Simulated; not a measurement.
# Li_La (0) in a 64-atom cell of LiLaO2 (P2_1/c), part 2 of 2

One charge state (0) of a antisite in LiLaO2 (P2_1/c), run in a cell of 64 host atoms with 1 La taken out and 1 Li put in.

Plane-wave PAW DFT, PBEsol; relaxation and single points of a defect supercell.

So far: The starting structure; Relaxing the atoms, PBEsol.

## Step 3: Levels and charges at this geometry

Level of this step: plane-wave PAW DFT, PBEsol; single point of a neutral defect supercell on the structure relaxed with PBEsol.

The relaxed structure is kept and the sampling changed to a 2×2×2 shifted mesh. This run also reports how far each state near the gap is spread.

The sampling is now a 2×2×2 shifted mesh.

File q0.point/input.yaml:

```yaml
crystal:
  checkpoint: "../q0.relax_smeared.run"
  host: checkpoint
basis:
  ecutwfc: 420
  xc_grid: 2
hamiltonian:
  xc: pbesol
kpoints:
  mp_grid: { grid: [2, 2, 2], shift: [0.5, 0.5, 0.5] }
scf:
  occupations: { method: fermi_dirac, width: 0.01 }
  max_iter: 100
output:
  forces: true
  eigenvalues: true
  charged_corrections:
    epsilon: [4.5, 4.58, 4.51]
    static_epsilon: [[20.94, 0.0, 1.74], [0.0, 19.87, 0.0], [1.74, 0.0, 23.55]]
    defect_position: [0.313469, 0.497877, 0.614032]
  eigenstates: { localisation: true }
  populations: true
  band_densities: [{ bands: [v1, v1] }, { bands: [c1, c1] }]
  write_density: true
  write_potential: true
  volumetric_format: npy
checkpoint:
  read: "../q0.relax_smeared.run"
  write: "../q0.point.run"
  compress: false
  write_wavefunctions: false
  write_every: 100000
```

The run is started by

```bash
$ dft run input.yaml --threads 4 --pin off --max-ram 7536MiB --backend cpu --events-out ev --progress --plain --runs-dir out
```

Numbers of over 12 decimals in the logs are rounded to 6 here.

Log:

```text
[...]
crystal.checkpoint: the structure is that of <dir>, a `relax` run, at its step 9: its result, under pbesol at a charge of 0 e; 64 atoms read, 0 with a starting moment; crystal.structure_sha256 for this input is
La: projections on atomic orbitals take those of the free atom [Kr 4d10] 4f0 5s2 5p6 5d1 6s2, of charge +0.00 (hamiltonian.pseudopotentials.projection_atoms); the dataset's partial waves leave at most 1.9e-5 of an orbital's norm unspanned inside its sphere
[...]
Crystal: 64 atoms, lattice volume = 819.245 Å³
Basis set: ecut = 420 eV, 16015 PW (Γ), exchange–correlation on 150×128×150 points (8 copies of the dense FFT grid, shifted against one another)
Bands: 268, of which v1, the nominal top of the filled ones, is band 204 counted from 1 (203 counted from 0)
Symmetry: 1 space group operations
[...]
k-points: 4 of 8 (time reversal used)
[...]
Stability of the state it starts from, as read at its close in the unpolarized treatment: not read negative (Ritz values of 1 − χ₀K, real part plus size of imaginary part, from 1.1 to 1.3, by its mixing steps under no symmetry)
[...]
iter 1 solved again at ethr=2.00e-5 eV; its pass at ethr=3.10e-3 eV (dr2=8.15e-2 eV) is discarded
[...]
SCF iter  10: F=-113910.739525 eV  HF=-113910.739525 eV  |F-HF|=3.93e-8  |Δ(HF+E_count)|=   2.32e-8  Δρ=1.64e-6  dr2=5.59e-8  ethr=2.45e-11  ⟨swp⟩=20.0  Hψ=8536  notcnv=0
SCF 1 converged in 10 iterations: F = -113910.739525 eV  dr2 = 5.59e-8
[...]
SCF converged after 10 iterations
Free energy (F): -113910.739525 eV
[...]
Internal energy: -113910.724863 eV  (E = F + TS)
E sigma→0 (E₀):  -113910.732194 eV
Entropy (-TS):   -0.014662 eV (-0.229 meV/atom)
Fermi energy:    7.975596 eV
[...]
--- Forces (eV/Å), atoms counted from 1 ---
  atom   1  Li     0.00869928     0.00524008    -0.00229606
  atom   2  Li     0.00760293    -0.00884932    -0.00888508
  [... 4 atoms left out ...]
  atom   7  Li    -0.02819112     0.00896933     0.00035919
  [... 4 atoms left out ...]
  atom  12  Li    -0.00742139     0.00753391    -0.01279847
  [... 4 atoms left out ...]
  atom  17  Li    -0.01281904     0.00255737    -0.00330603
  [... 16 atoms left out ...]
  atom  34  O     -0.03282164     0.04727277     0.03544954
  [... 5 atoms left out ...]
  atom  40  O     -0.02109323    -0.04447129    -0.01759189
  atom  41  O     -0.01969345     0.00344852     0.01720880
  [... 4 atoms left out ...]
  atom  46  O      0.00986870     0.07136548     0.00470071
  [... 2 atoms left out ...]
  atom  49  O     -0.00217648     0.03684254     0.01776437
  [... 7 atoms left out ...]
  atom  57  O      0.01487089    -0.00447581    -0.01361688
  [... 3 atoms left out ...]
  atom  61  O      0.00314263     0.00106938    -0.02078205
  [... 3 atoms left out ...]
  max |Σ_I F_I| component: 2.61e-5 eV/Å
--- Band table (eV) ---
[...]
[... further k-points left out ...]
--- Löwdin populations: 64 sites ---
  site symbol       q [e]
     0     Li      2.2635
     1     Li      2.2508
  [... 4 atoms left out ...]
     6     Li      2.2592
  [... 4 atoms left out ...]
    11     Li      2.2615
  [... 4 atoms left out ...]
    16     Li      2.2330
  [... 16 atoms left out ...]
    33      O      6.6884
  [... 5 atoms left out ...]
    39      O      6.6692
    40      O      6.6663
  [... 4 atoms left out ...]
    45      O      6.6828
  [... 2 atoms left out ...]
    48      O      6.8427
  [... 7 atoms left out ...]
    56      O      6.8961
  [... 3 atoms left out ...]
    60      O      6.8348
  [... 3 atoms left out ...]
  spilling = 0.004619 (of n_electrons = 408.000000)
--- Band densities, each state counted as filled ---
  window                                       electrons  max residual (eV)  cut levels
  bands: [v1, v1]                               2.000000             3.5e-9           0
  bands: [c1, c1]                               2.000000             1.0e-4           0
```

Wall time 74 s (4 threads of Arm Neoverse V2, shared host); peak memory 4.1 GiB.

Reading the cycles: dr2 is the Hartree energy of the density residual (eV), the measure of convergence; HF is the Harris–Foulkes estimate of the energy, which meets the free energy F at convergence.

Under PBEsol at a 2×2×2 shifted mesh the largest force component on this structure is 0.10 eV/Å.

From eigenstates.tsv, first k-point; energies on the run's zero. The participation number counts the atoms that a state is spread over, of 64; bands count from 0.

```csv
spin,band,energy (eV),occupation,participation,largest share on,share
both,198,7.771,2.00,30.8,O49,0.09
both,199,7.797,2.00,33.1,O39,0.06
both,200,7.820,2.00,34.3,O48,0.06
both,201,7.865,2.00,23.8,O46,0.12
both,202,7.895,2.00,25.2,O46,0.09
both,203,7.968,1.36,34.3,O46,0.06
both,204,8.008,0.08,33.0,O34,0.06
both,205,12.206,0.00,36.9,La21,0.06
both,206,12.251,0.00,32.4,La20,0.07
both,207,12.287,0.00,31.9,La23,0.08
both,208,12.357,0.00,34.2,La18,0.07
```

Valence electrons by atom (Löwdin), nearest atoms first, with the excess over far atoms of the same element, which can also hold differences between inequivalent host sites (the log counts sites from 0):

| atom | distance from the centre (Å) | electrons | excess |
| --- | --- | --- | --- |
| Li17 | 0.81 | 2.233 | -0.026 |
| O61 | 2.45 | 6.835 | 0.162 |
| O49 | 2.45 | 6.843 | 0.170 |
| Li7 | 2.45 | 2.259 | 0.000 |
| O57 | 2.47 | 6.896 | 0.224 |
| O46 | 2.62 | 6.683 | 0.010 |
| O41 | 2.70 | 6.666 | -0.006 |
| O40 | 2.71 | 6.669 | -0.003 |

Electrostatic potential energy in the ac plane at fractional y = 0.498, through the centre, with atoms of Li and La and O within 0.45 Å of it. With pseudopotentials it is smooth inside the atoms' cores, unlike the true potential.

Values in eV, 13 rows by 16 columns, each cell a mean:
```
 12   8  -9 -22 -11   8   8   8  12  12  12  10   6  11  12  12
 11  -4 -27 -21 -13   4 -23  -2  10  10  12  -6  -8  12  13  13
  9  -2 -19 -11   7  11   7   9  -6   2  12  10  11  12  12  11
 10   9   9  12  13  13  12   9   3  10  12  12  12  12   4  -1
  5 -16   9  13  11   9  11  12  11  10  12   1 -11  10   7   8
 10   9  13  11   5   6  11  11   8   8  11   2   3  12  11  12
 12  12  13  12  11  12  12  11  10   9   3  -8  -1   9  12  12
 12  11  13   5   0  13  12  12  12   0 -24 -23 -17   8  -3   5
  8   6  11   2   6  12  13  13  10  -7 -28 -22   1   3 -18   6
  7   9  12  12  12  12  10   7   9   7   3   7  10   8   8  10
 12  13  12  11   6  11   5   3  11  -2   0   9  -9 -23 -13   7
 13  13  13   1  -9  12  10  11  11  -8   4  -3 -27 -20 -14   9
 12  12  11   8   9  11  12  12  12  12  10   0 -17 -11   6  12
```
Columns run along a (11.0 Å; values clipped at the 3rd and 97th percentile), rows up along c (11.0 Å). Atoms in or near the plane, at fractional coordinates: Li at (0.50, 0.75), La at (0.82, 0.11), La at (0.19, 0.88), La at (0.69, 0.39), O at (0.63, 0.17), O at (0.38, 0.85), O at (0.88, 0.34), O at (0.78, 0.65).

Valence density in the ac plane at fractional y = 0.498, through the centre, with atoms of Li and La and O within 0.45 Å of it. It is the smooth field of the valence electrons, not physical close to the nuclei.

Ten even steps from '0' (0.0 e/Å³) to '9' (3.9 e/Å³), each cell a mean:
```
0000012210000000000000011000000
0000234431013421000000133100000
0002433431149931000001574100000
0002434310147510000002442000000
0001332100011000220000100000000
0000110000000001310000000000000
0001100000000000000000000000010
0134200000000000000000122100000
1475100000000000000001475200000
1332000000000000000001563100000
0000000000000000000001210000000
0000000000000000000000100000000
0000000000000000000012321000000
0000001221000000000234442001221
0000003552000000001343331026851
0000013420000000001344320138831
0000001100000000001222100023210
0000000000000000000000000000000
0000000000000000000110000111000
0000000111000000014531012333100
0000001453100000137731124333200
0000002552000000123210134343100
0000001210000000000000133331000
0000000000000000000000011100000
```
Columns run along a (11.0 Å), rows up along c (11.0 Å). Atoms in or near the plane, at fractional coordinates: Li at (0.50, 0.75), La at (0.82, 0.11), La at (0.19, 0.88), La at (0.69, 0.39), O at (0.63, 0.17), O at (0.38, 0.85), O at (0.88, 0.34), O at (0.78, 0.65).

From the caveats of place-levels on the PBEsol run of this state at a 2×2×2 shifted mesh, each cut to its opening words:

- charge 0: its displacements don't fall off away from the defect: farther atoms stand 0.038 Å off the host's places

## Step 4: What came out

* charge: 0
* total moment: none, the run has no spin polarisation
* energy gained in the first finished relaxation of this state as set up: 1.59 eV, from the randomly displaced start
* largest displacement from the ideal sites: 0.81 Å
* neighbours of Li17: O 1.94, O 1.96, O 2.18, Li 2.40, Li 2.71, Li 2.83 Å
* move of Li17 off its site: 0.81 Å
* states at the filling edge: filled in part

In words: At charge 0 the cell relaxes by 1.59 eV from its start (a figure that depends in part on that start) in its first finished relaxation; after the last one (PBEsol) atoms stand up to 0.81 Å from the ideal sites. place-levels (PBEsol) holds charge 0 at 2 μB (lowest) and 0 μB (0.01 eV over the lowest), and puts (0/−1) at 0.00 eV (with band filling) above the valence top, with a gap of 3.74 eV. The energy fell by 1.594 eV from the randomly displaced start; against the sites as typed, Li17 ends farthest off, by 0.81 Å, once the mean shift is taken out. Li17 ends 0.81 Å from where it was put, so the defect's name tells the start alone. Under PBEsol at a 2×2×2 shifted mesh, some levels at the filling edge are filled in part, under a smearing of 0.01 eV. Fixed occupations did not converge here, and a width of 0.01 eV did. Keep in mind: PBEsol makes the gap too small and tends to spread out bound carriers; spin–orbit coupling, which can matter with heavy atoms, is left out.

[Logs are printed without paths, hosts, clocks, repeated set-up lines and the standing remarks that a program may print on its own settings, such as how far it seeks lower states.]

[Hosts, paths, dates, database ids (printed as entryN), source tags and the programs' standing remarks are cut or masked in the printed files.]

[A defect's name tells the site on which it was built; relaxed atoms can leave that site.]

[For some hosts the program warned that the k-mesh of the response run may be too coarse for force constants and the static dielectric constant; such warnings are not shown here.]
